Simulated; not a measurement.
# ZnO (P6_3mc): the host for defect calculations, part 3 of 3

Aim: the runs on the perfect crystal ZnO (P6_3mc) that a defect calculation needs first.

Plane-wave PAW DFT, r2SCAN; single point of the host's primitive cell on a dense mesh; PAW set soft_1 (the session's first sound run).

So far: The structure; Primitive cell on a dense mesh; Self-consistent run; Defect free supercell relaxed from its symmetric sites.

**5. Defect free supercell relaxed from displaced atoms**

This step: plane-wave PAW DFT, r2SCAN; relaxation of the defect-free supercell from random displacements, a test of the host's stability; PAW set soft_1.

pristine.rattled/input.yaml

```yaml
crystal:
  lattice:
    - [9.4135458865, 0.0, 0.0]
    - [-4.7067729432, 8.1523698774, 0.0]
    - [0.0, 0.0, 10.1116844911]
  atoms:
    - { symbol: Zn, position: [0.2222222222, 0.1111111111, 0.250208758] }
    - { symbol: Zn, position: [0.1111111111, 0.2222222222, 0.000208758] }
    - { symbol: O, position: [0.2222222222, 0.1111111111, 0.439946242] }
    - { symbol: O, position: [0.1111111111, 0.2222222222, 0.189946242] }
    - { symbol: Zn, position: [0.2222222222, 0.1111111111, 0.750208758] }
    - { symbol: Zn, position: [0.1111111111, 0.2222222222, 0.500208758] }
    - { symbol: O, position: [0.2222222222, 0.1111111111, 0.939946242] }
    - { symbol: O, position: [0.1111111111, 0.2222222222, 0.689946242] }
    - { symbol: Zn, position: [0.2222222222, 0.4444444444, 0.250208758] }
    - { symbol: Zn, position: [0.1111111111, 0.5555555556, 0.000208758] }
    - { symbol: O, position: [0.2222222222, 0.4444444444, 0.439946242] }
    - { symbol: O, position: [0.1111111111, 0.5555555556, 0.189946242] }
    - { symbol: Zn, position: [0.2222222222, 0.4444444444, 0.750208758] }
    - { symbol: Zn, position: [0.1111111111, 0.5555555556, 0.500208758] }
    - { symbol: O, position: [0.2222222222, 0.4444444444, 0.939946242] }
    - { symbol: O, position: [0.1111111111, 0.5555555556, 0.689946242] }
    - { symbol: Zn, position: [0.2222222222, 0.7777777778, 0.250208758] }
    - { symbol: Zn, position: [0.1111111111, 0.8888888889, 0.000208758] }
    - { symbol: O, position: [0.2222222222, 0.7777777778, 0.439946242] }
    - { symbol: O, position: [0.1111111111, 0.8888888889, 0.189946242] }
    - { symbol: Zn, position: [0.2222222222, 0.7777777778, 0.750208758] }
    - { symbol: Zn, position: [0.1111111111, 0.8888888889, 0.500208758] }
    - { symbol: O, position: [0.2222222222, 0.7777777778, 0.939946242] }
    - { symbol: O, position: [0.1111111111, 0.8888888889, 0.689946242] }
    - { symbol: Zn, position: [0.5555555556, 0.1111111111, 0.250208758] }
    - { symbol: Zn, position: [0.4444444444, 0.2222222222, 0.000208758] }
    - { symbol: O, position: [0.5555555556, 0.1111111111, 0.439946242] }
    - { symbol: O, position: [0.4444444444, 0.2222222222, 0.189946242] }
    - { symbol: Zn, position: [0.5555555556, 0.1111111111, 0.750208758] }
    - { symbol: Zn, position: [0.4444444444, 0.2222222222, 0.500208758] }
    - { symbol: O, position: [0.5555555556, 0.1111111111, 0.939946242] }
    - { symbol: O, position: [0.4444444444, 0.2222222222, 0.689946242] }
    - { symbol: Zn, position: [0.5555555556, 0.4444444444, 0.250208758] }
    - { symbol: Zn, position: [0.4444444444, 0.5555555556, 0.000208758] }
    - { symbol: O, position: [0.5555555556, 0.4444444444, 0.439946242] }
    - { symbol: O, position: [0.4444444444, 0.5555555556, 0.189946242] }
    - { symbol: Zn, position: [0.5555555556, 0.4444444444, 0.750208758] }
    - { symbol: Zn, position: [0.4444444444, 0.5555555556, 0.500208758] }
    - { symbol: O, position: [0.5555555556, 0.4444444444, 0.939946242] }
    - { symbol: O, position: [0.4444444444, 0.5555555556, 0.689946242] }
    - { symbol: Zn, position: [0.5555555556, 0.7777777778, 0.250208758] }
    - { symbol: Zn, position: [0.4444444444, 0.8888888889, 0.000208758] }
    - { symbol: O, position: [0.5555555556, 0.7777777778, 0.439946242] }
    - { symbol: O, position: [0.4444444444, 0.8888888889, 0.189946242] }
    - { symbol: Zn, position: [0.5555555556, 0.7777777778, 0.750208758] }
    - { symbol: Zn, position: [0.4444444444, 0.8888888889, 0.500208758] }
    - { symbol: O, position: [0.5555555556, 0.7777777778, 0.939946242] }
    - { symbol: O, position: [0.4444444444, 0.8888888889, 0.689946242] }
    - { symbol: Zn, position: [0.8888888889, 0.1111111111, 0.250208758] }
    - { symbol: Zn, position: [0.7777777778, 0.2222222222, 0.000208758] }
    - { symbol: O, position: [0.8888888889, 0.1111111111, 0.439946242] }
    - { symbol: O, position: [0.7777777778, 0.2222222222, 0.189946242] }
    - { symbol: Zn, position: [0.8888888889, 0.1111111111, 0.750208758] }
    - { symbol: Zn, position: [0.7777777778, 0.2222222222, 0.500208758] }
    - { symbol: O, position: [0.8888888889, 0.1111111111, 0.939946242] }
    - { symbol: O, position: [0.7777777778, 0.2222222222, 0.689946242] }
    - { symbol: Zn, position: [0.8888888889, 0.4444444444, 0.250208758] }
    - { symbol: Zn, position: [0.7777777778, 0.5555555556, 0.000208758] }
    - { symbol: O, position: [0.8888888889, 0.4444444444, 0.439946242] }
    - { symbol: O, position: [0.7777777778, 0.5555555556, 0.189946242] }
    - { symbol: Zn, position: [0.8888888889, 0.4444444444, 0.750208758] }
    - { symbol: Zn, position: [0.7777777778, 0.5555555556, 0.500208758] }
    - { symbol: O, position: [0.8888888889, 0.4444444444, 0.939946242] }
    - { symbol: O, position: [0.7777777778, 0.5555555556, 0.689946242] }
    - { symbol: Zn, position: [0.8888888889, 0.7777777778, 0.250208758] }
    - { symbol: Zn, position: [0.7777777778, 0.8888888889, 0.000208758] }
    - { symbol: O, position: [0.8888888889, 0.7777777778, 0.439946242] }
    - { symbol: O, position: [0.7777777778, 0.8888888889, 0.189946242] }
    - { symbol: Zn, position: [0.8888888889, 0.7777777778, 0.750208758] }
    - { symbol: Zn, position: [0.7777777778, 0.8888888889, 0.500208758] }
    - { symbol: O, position: [0.8888888889, 0.7777777778, 0.939946242] }
    - { symbol: O, position: [0.7777777778, 0.8888888889, 0.689946242] }
basis:
  ecutwfc: 500
  xc_grid: 2
hamiltonian:
  xc: r2scan
  pseudopotentials: { kind: paw, paw: { folder: soft_1 } }
kpoints:
  mp_grid: { grid: [1, 1, 1], shift: [0.25, 0.25, 0.25] }
scf:
  occupations: { method: fermi_dirac, width: 0.01 }
  max_iter: 80
output:
  forces: true
relax:
  f_tol: 0.01
  max_steps: 120
  random_displacement: { amplitude: 0.08, seed: 537 }
checkpoint:
  write: "../pristine.rattled.run"
  compress: false
  write_wavefunctions: false
  write_every: 100000
```

Started as:

```console
> dft run input.yaml --threads 4 --pin off --max-ram 15073MiB --backend cpu --events-out ev --progress --plain --runs-dir out
```

Numbers of over 12 decimals in the logs are rounded to 6 here.

Log:

```text
[...]
Crystal: 72 atoms, lattice volume = 775.998 Å³
Basis set: ecut = 500 eV, 19669 PW (Γ), exchange–correlation on 144×144×150 points (8 copies of the dense FFT grid, shifted against one another)
Bands: 396, of which v1, the nominal top of the filled ones, is band 324 counted from 1 (323 counted from 0)
Symmetry: 1 space group operations
k-points: 1
[...]
SCF iter   1: F=—  HF=-140227.918524 eV  |F-HF|=—  |Δ(HF+E_count)|=         —  Δρ=1.29e-1  dr2=6.84e1  dr2_τ=2.35e0  ethr=3.10e-3  ⟨swp⟩=6.0  Hψ=1706  notcnv=0  defer=8
[...]
SCF iter  10: F=-140211.183445 eV  HF=-140211.183446 eV  |F-HF|=1.41e-6  |Δ(HF+E_count)|=   2.47e-6  Δρ=1.88e-5  dr2=2.19e-6  dr2_τ=2.70e-7  ethr=3.86e-10  ⟨swp⟩=4.0  Hψ=1315  notcnv=0
SCF 1 converged in 10 iterations: F = -140211.183445 eV  dr2 = 2.19e-6
[...]
relax step   1: F+E_penalty+E_count = -140211.18344504 eV  Δ(F+E_penalty+E_count) = +0.000e0 eV  max|allowed force component| = 2.380e0 eV/Å  Δτ_max = 0.0000 Å  (10 SCF iters, dr2 threshold 2.50e-6 eV, accepted)
[... the SCF cycles and remarks between the steps are left out from here to the last step ...]
relax step   2: F+E_penalty+E_count = -140213.19441362 eV  Δ(F+E_penalty+E_count) = -2.011e0 eV  max|allowed force component| = 1.484e0 eV/Å  Δτ_max = 0.0484 Å  (6 SCF iters, dr2 threshold 1.00e-4 eV, accepted)
relax step   3: F+E_penalty+E_count = -140214.61104121 eV  Δ(F+E_penalty+E_count) = -1.417e0 eV  max|allowed force component| = 2.862e-2 eV/Å  Δτ_max = 0.0702 Å  (7 SCF iters, dr2 threshold 1.00e-4 eV, accepted)
relax step   4: F+E_penalty+E_count = -140214.61104475 eV  Δ(F+E_penalty+E_count) = -3.544e-6 eV  max|allowed force component| = 2.813e-2 eV/Å  Δτ_max = 0.0000 Å  (5 SCF iters, accepted)
relax step   5: F+E_penalty+E_count = -140214.60520726 eV  Δ(F+E_penalty+E_count) = +5.837e-3 eV  max|allowed force component| = 5.429e-2 eV/Å  Δτ_max = 0.0284 Å  (8 SCF iters, rejected (line search))
relax step   6: F+E_penalty+E_count = -140214.61208006 eV  Δ(F+E_penalty+E_count) = -1.035e-3 eV  max|allowed force component| = 1.403e-2 eV/Å  Δτ_max = 0.0084 Å  (8 SCF iters, accepted)
SCF iter   1: F=—  HF=-140214.611701 eV  |F-HF|=—  |Δ(HF+E_count)|=         —  Δρ=5.87e-4  dr2=1.13e-3  dr2_τ=7.59e-3  ethr=1.74e-6  ⟨swp⟩=4.0  Hψ=938  notcnv=0  defer=45
[...]
SCF iter   7: F=-140214.612318 eV  HF=-140214.612318 eV  |F-HF|=2.91e-10  |Δ(HF+E_count)|=   2.66e-8  Δρ=8.75e-7  dr2=4.92e-9  dr2_τ=1.60e-10  ethr=1.54e-11  ⟨swp⟩=4.0  Hψ=1119  notcnv=0
SCF 7 converged in 7 iterations: F = -140214.612318 eV  dr2 = 4.92e-9
relax step   7: F+E_penalty+E_count = -140214.61231833 eV  Δ(F+E_penalty+E_count) = -2.383e-4 eV  max|allowed force component| = 1.279e-3 eV/Å  Δτ_max = 0.0045 Å  (7 SCF iters, accepted)
[...]
SCF iter   2: F=-140214.612318 eV  HF=-140214.612318 eV  |F-HF|=2.04e-10  |Δ(HF+E_count)|=  6.40e-10  Δρ=4.79e-7  dr2=1.87e-9  dr2_τ=4.49e-11  ethr=1.00e-12  ⟨swp⟩=2.0  Hψ=724  notcnv=0
SCF 8 converged in 2 iterations: F = -140214.612318 eV  dr2 = 1.87e-9
SCF converged after 2 iterations
Free energy (F): -140214.612318 eV
[...]
Internal energy: -140214.612318 eV  (E = F + TS)
E sigma→0 (E₀):  -140214.612318 eV
Fermi energy:    9.635954 eV
[...]
--- Forces (eV/Å), atoms counted from 1 ---
  atom   1  Zn     0.00092481    -0.00044883     0.00006507
  atom   2  Zn    -0.00052794     0.00015639    -0.00042721
  atom   3  O      0.00028424    -0.00024426     0.00001963
  atom   4  O     -0.00008730     0.00032940     0.00032762
  atom   5  Zn     0.00091124    -0.00023827    -0.00007726
  atom   6  Zn    -0.00078149     0.00003754     0.00005135
  atom   7  O      0.00019307    -0.00013917     0.00010041
  atom   8  O     -0.00015550     0.00018966    -0.00002575
  atom   9  Zn     0.00097243    -0.00019296     0.00018534
  atom  10  Zn    -0.00072830    -0.00017581    -0.00018431
  atom  11  O      0.00055012    -0.00008442    -0.00021481
  atom  12  O     -0.00020635     0.00011293     0.00010485
  atom  13  Zn     0.00109037     0.00000893    -0.00029411
  atom  14  Zn    -0.00085405    -0.00034109     0.00001892
  atom  15  O      0.00050141     0.00011644     0.00041108
  atom  16  O     -0.00028089    -0.00017342    -0.00003665
  atom  17  Zn     0.00078474    -0.00035292     0.00007103
  atom  18  Zn    -0.00089499     0.00030253    -0.00013723
  atom  19  O      0.00016474     0.00001962    -0.00025144
  atom  20  O     -0.00035737     0.00031266    -0.00001114
  atom  21  Zn     0.00073701    -0.00031537    -0.00009515
  atom  22  Zn    -0.00103594    -0.00015852    -0.00008578
  atom  23  O      0.00020861    -0.00017293     0.00012462
  atom  24  O     -0.00041322     0.00002803    -0.00010888
  atom  25  Zn     0.00069581    -0.00021783     0.00006794
  atom  26  Zn    -0.00080789     0.00045291    -0.00011225
  atom  27  O      0.00022983     0.00010832    -0.00006930
  atom  28  O     -0.00027003     0.00047013    -0.00013092
  atom  29  Zn     0.00091844     0.00010255    -0.00009974
  atom  30  Zn    -0.00059914     0.00062389     0.00016975
  atom  31  O      0.00053805     0.00030612     0.00024210
  atom  32  O     -0.00028426     0.00011742    -0.00013209
  atom  33  Zn     0.00095182    -0.00011083    -0.00000823
  atom  34  Zn    -0.00096072     0.00018994    -0.00028473
  atom  35  O      0.00003176    -0.00026343    -0.00013095
  atom  36  O     -0.00025999     0.00025563     0.00000643
  atom  37  Zn     0.00073718    -0.00013327    -0.00000638
  atom  38  Zn    -0.00097864     0.00036447     0.00018550
  atom  39  O      0.00010998    -0.00018958     0.00033301
  atom  40  O     -0.00015254     0.00042975    -0.00003708
[...]
atom  61  Zn     0.00085178    -0.00025319    -0.00008940
  atom  62  Zn    -0.00083655     0.00002919     0.00032844
  atom  63  O      0.00028945    -0.00044798     0.00009317
  atom  64  O     -0.00051672    -0.00009091    -0.00005569
  atom  65  Zn     0.00045259    -0.00027910     0.00005948
  atom  66  Zn    -0.00080159     0.00010680    -0.00027445
  atom  67  O      0.00043460    -0.00025210    -0.00014729
  atom  68  O     -0.00056429     0.00014432    -0.00000181
  atom  69  Zn     0.00030630    -0.00025138    -0.00017031
  atom  70  Zn    -0.00106308     0.00029784     0.00035636
  atom  71  O      0.00001702    -0.00048340     0.00010102
  atom  72  O     -0.00038961    -0.00002443    -0.00030162
  max |Σ_I F_I| component: 1.72e-3 eV/Å
--- Relaxed structure (7 steps of the walk, 6 accepted, 0 SCFs on fresh bases) ---
  F+E_penalty+E_count = -140214.61231833 eV   max|allowed force component| = 1.279e-3 eV/Å
  atoms:
    - { symbol: Zn, position: [0.222825, 0.110559, 0.250897] }
    - { symbol: Zn, position: [0.110922, 0.222454, 0.000898] }
    - { symbol: O, position: [0.222128, 0.111328, 0.440715] }
    - { symbol: O, position: [0.111630, 0.221692, 0.190707] }
    - { symbol: Zn, position: [0.222830, 0.110571, 0.750910] }
    - { symbol: Zn, position: [0.110928, 0.222458, 0.500894] }
    - { symbol: O, position: [0.222126, 0.111322, 0.940726] }
    - { symbol: O, position: [0.111629, 0.221692, 0.690707] }
    - { symbol: Zn, position: [0.222799, 0.443857, 0.250901] }
    - { symbol: Zn, position: [0.110976, 0.555826, 0.000897] }
    - { symbol: O, position: [0.222106, 0.444627, 0.440720] }
    - { symbol: O, position: [0.111670, 0.555057, 0.190709] }
    - { symbol: Zn, position: [0.222791, 0.443853, 0.750905] }
    - { symbol: Zn, position: [0.110967, 0.555821, 0.500897] }
    - { symbol: O, position: [0.222107, 0.444623, 0.940720] }
    - { symbol: O, position: [0.111673, 0.555064, 0.690710] }
    - { symbol: Zn, position: [0.222865, 0.777220, 0.250910] }
    - { symbol: Zn, position: [0.111011, 0.889151, 0.000899] }
    - { symbol: O, position: [0.222166, 0.777987, 0.440728] }
    - { symbol: O, position: [0.111709, 0.888390, 0.190710] }
    - { symbol: Zn, position: [0.222872, 0.777227, 0.750905] }
    - { symbol: Zn, position: [0.111015, 0.889167, 0.500903] }
    - { symbol: O, position: [0.222178, 0.777991, 0.940721] }
    - { symbol: O, position: [0.111718, 0.888405, 0.690715] }
    - { symbol: Zn, position: [0.556160, 0.110512, 0.250903] }
    - { symbol: Zn, position: [0.444295, 0.222449, 0.000897] }
    - { symbol: O, position: [0.555456, 0.111274, 0.440720] }
    - { symbol: O, position: [0.445000, 0.221683, 0.190710] }
    - { symbol: Zn, position: [0.556148, 0.110514, 0.750903] }
    - { symbol: Zn, position: [0.444291, 0.222439, 0.500892] }
    - { symbol: O, position: [0.555450, 0.111276, 0.940719] }
    - { symbol: O, position: [0.445000, 0.221694, 0.690706] }
    - { symbol: Zn, position: [0.556167, 0.443847, 0.250906] }
    - { symbol: Zn, position: [0.444276, 0.555748, 0.000893] }
    - { symbol: O, position: [0.555479, 0.444616, 0.440723] }
    - { symbol: O, position: [0.444973, 0.554982, 0.190705] }
    - { symbol: Zn, position: [0.556179, 0.443861, 0.750892] }
    - { symbol: Zn, position: [0.444273, 0.555742, 0.500893] }
    - { symbol: O, position: [0.555475, 0.444618, 0.940711] }
    - { symbol: O, position: [0.444965, 0.554984, 0.690707] }
    - { symbol: Zn, position: [0.556169, 0.777142, 0.250901] }
    - { symbol: Zn, position: [0.444348, 0.889112, 0.000904] }
    - { symbol: O, position: [0.555473, 0.777916, 0.440718] }
    - { symbol: O, position: [0.445036, 0.888347, 0.190715] }
    - { symbol: Zn, position: [0.556167, 0.777143, 0.750905] }
    - { symbol: Zn, position: [0.444339, 0.889106, 0.500897] }
    - { symbol: O, position: [0.555480, 0.777923, 0.940721] }
    - { symbol: O, position: [0.445043, 0.888355, 0.690710] }
    - { symbol: Zn, position: [0.889458, 0.110508, 0.250908] }
    - { symbol: Zn, position: [0.777623, 0.222478, 0.000887] }
    - { symbol: O, position: [0.888757, 0.111267, 0.440725] }
    - { symbol: O, position: [0.778331, 0.221705, 0.190700] }
    - { symbol: Zn, position: [0.889452, 0.110501, 0.750901] }
    - { symbol: Zn, position: [0.777622, 0.222463, 0.500901] }
    - { symbol: O, position: [0.888759, 0.111278, 0.940717] }
    - { symbol: O, position: [0.778328, 0.221712, 0.690714] }
    - { symbol: Zn, position: [0.889495, 0.443864, 0.250897] }
    - { symbol: Zn, position: [0.777635, 0.555812, 0.000899] }
    - { symbol: O, position: [0.888800, 0.444625, 0.440716] }
    - { symbol: O, position: [0.778342, 0.555048, 0.190712] }
    - { symbol: Zn, position: [0.889500, 0.443876, 0.750905] }
    - { symbol: Zn, position: [0.777649, 0.555807, 0.500888] }
    - { symbol: O, position: [0.888807, 0.444650, 0.940722] }
    - { symbol: O, position: [0.778353, 0.555057, 0.690704] }
    - { symbol: Zn, position: [0.889543, 0.777211, 0.250906] }
    - { symbol: Zn, position: [0.777646, 0.889115, 0.000903] }
    - { symbol: O, position: [0.888846, 0.777978, 0.440723] }
    - { symbol: O, position: [0.778346, 0.888347, 0.190714] }
    - { symbol: Zn, position: [0.889549, 0.777216, 0.750909] }
    - { symbol: Zn, position: [0.777639, 0.889097, 0.500897] }
    - { symbol: O, position: [0.888843, 0.777983, 0.940724] }
    - { symbol: O, position: [0.778341, 0.888342, 0.690712] }
```

It took 2.9 min on 4 threads of Arm Neoverse V2, shared host; peak memory 2.3 GiB.

Step by step:

```
step  energy less that of the first step (eV)  largest force component (eV/Å)
   1                                   0.0000                          2.3803
   2                                  -2.0110                          1.4843
   3                                  -3.4276                          0.0286
   4                                  -3.4276                          0.0281
   5                                  -3.4218                          0.0543
   6                                  -3.4286                          0.0140
   7                                  -3.4289                          0.0013
```

Relaxation step 5 was tried and not accepted.

The relaxation ends 48 meV an atom lower than the displaced start, with a largest force component of 0.0013 eV/Å.

**6. Results**

* supercell relaxed in its symmetry less the displaced and relaxed one: 0.001 eV
* energy an atom at one point at (¼, ¼, ¼) less that on the dense mesh: -0.008 eV

What this shows: Step 5: The energy fell by 3.429 eV from the randomly displaced start; against the sites as typed, Zn41 ends farthest off, by 0.01 Å, once the mean shift is taken out. The displaced cell ends within 0.01 eV of the symmetric one relaxed in its symmetry, so no lower structure shows in this supercell. All at zero temperature.

[Logs are printed without paths, hosts, clocks, repeated set-up lines and the standing remarks that a program may print on its own settings, such as how far it seeks lower states.]

[Hosts, paths, dates, database ids (printed as entryN), source tags and the programs' standing remarks are cut or masked in the printed files.]

[Runs of the host that timed out are not shown.]

[For some hosts the program warned that the k-mesh of the response run may be too coarse for force constants and the static dielectric constant; such warnings are not always shown.]

[The program warned that the k-mesh of a response run behind this text may be too coarse: force constants, and the static dielectric constant and all else formed from them, are not shown converged.]
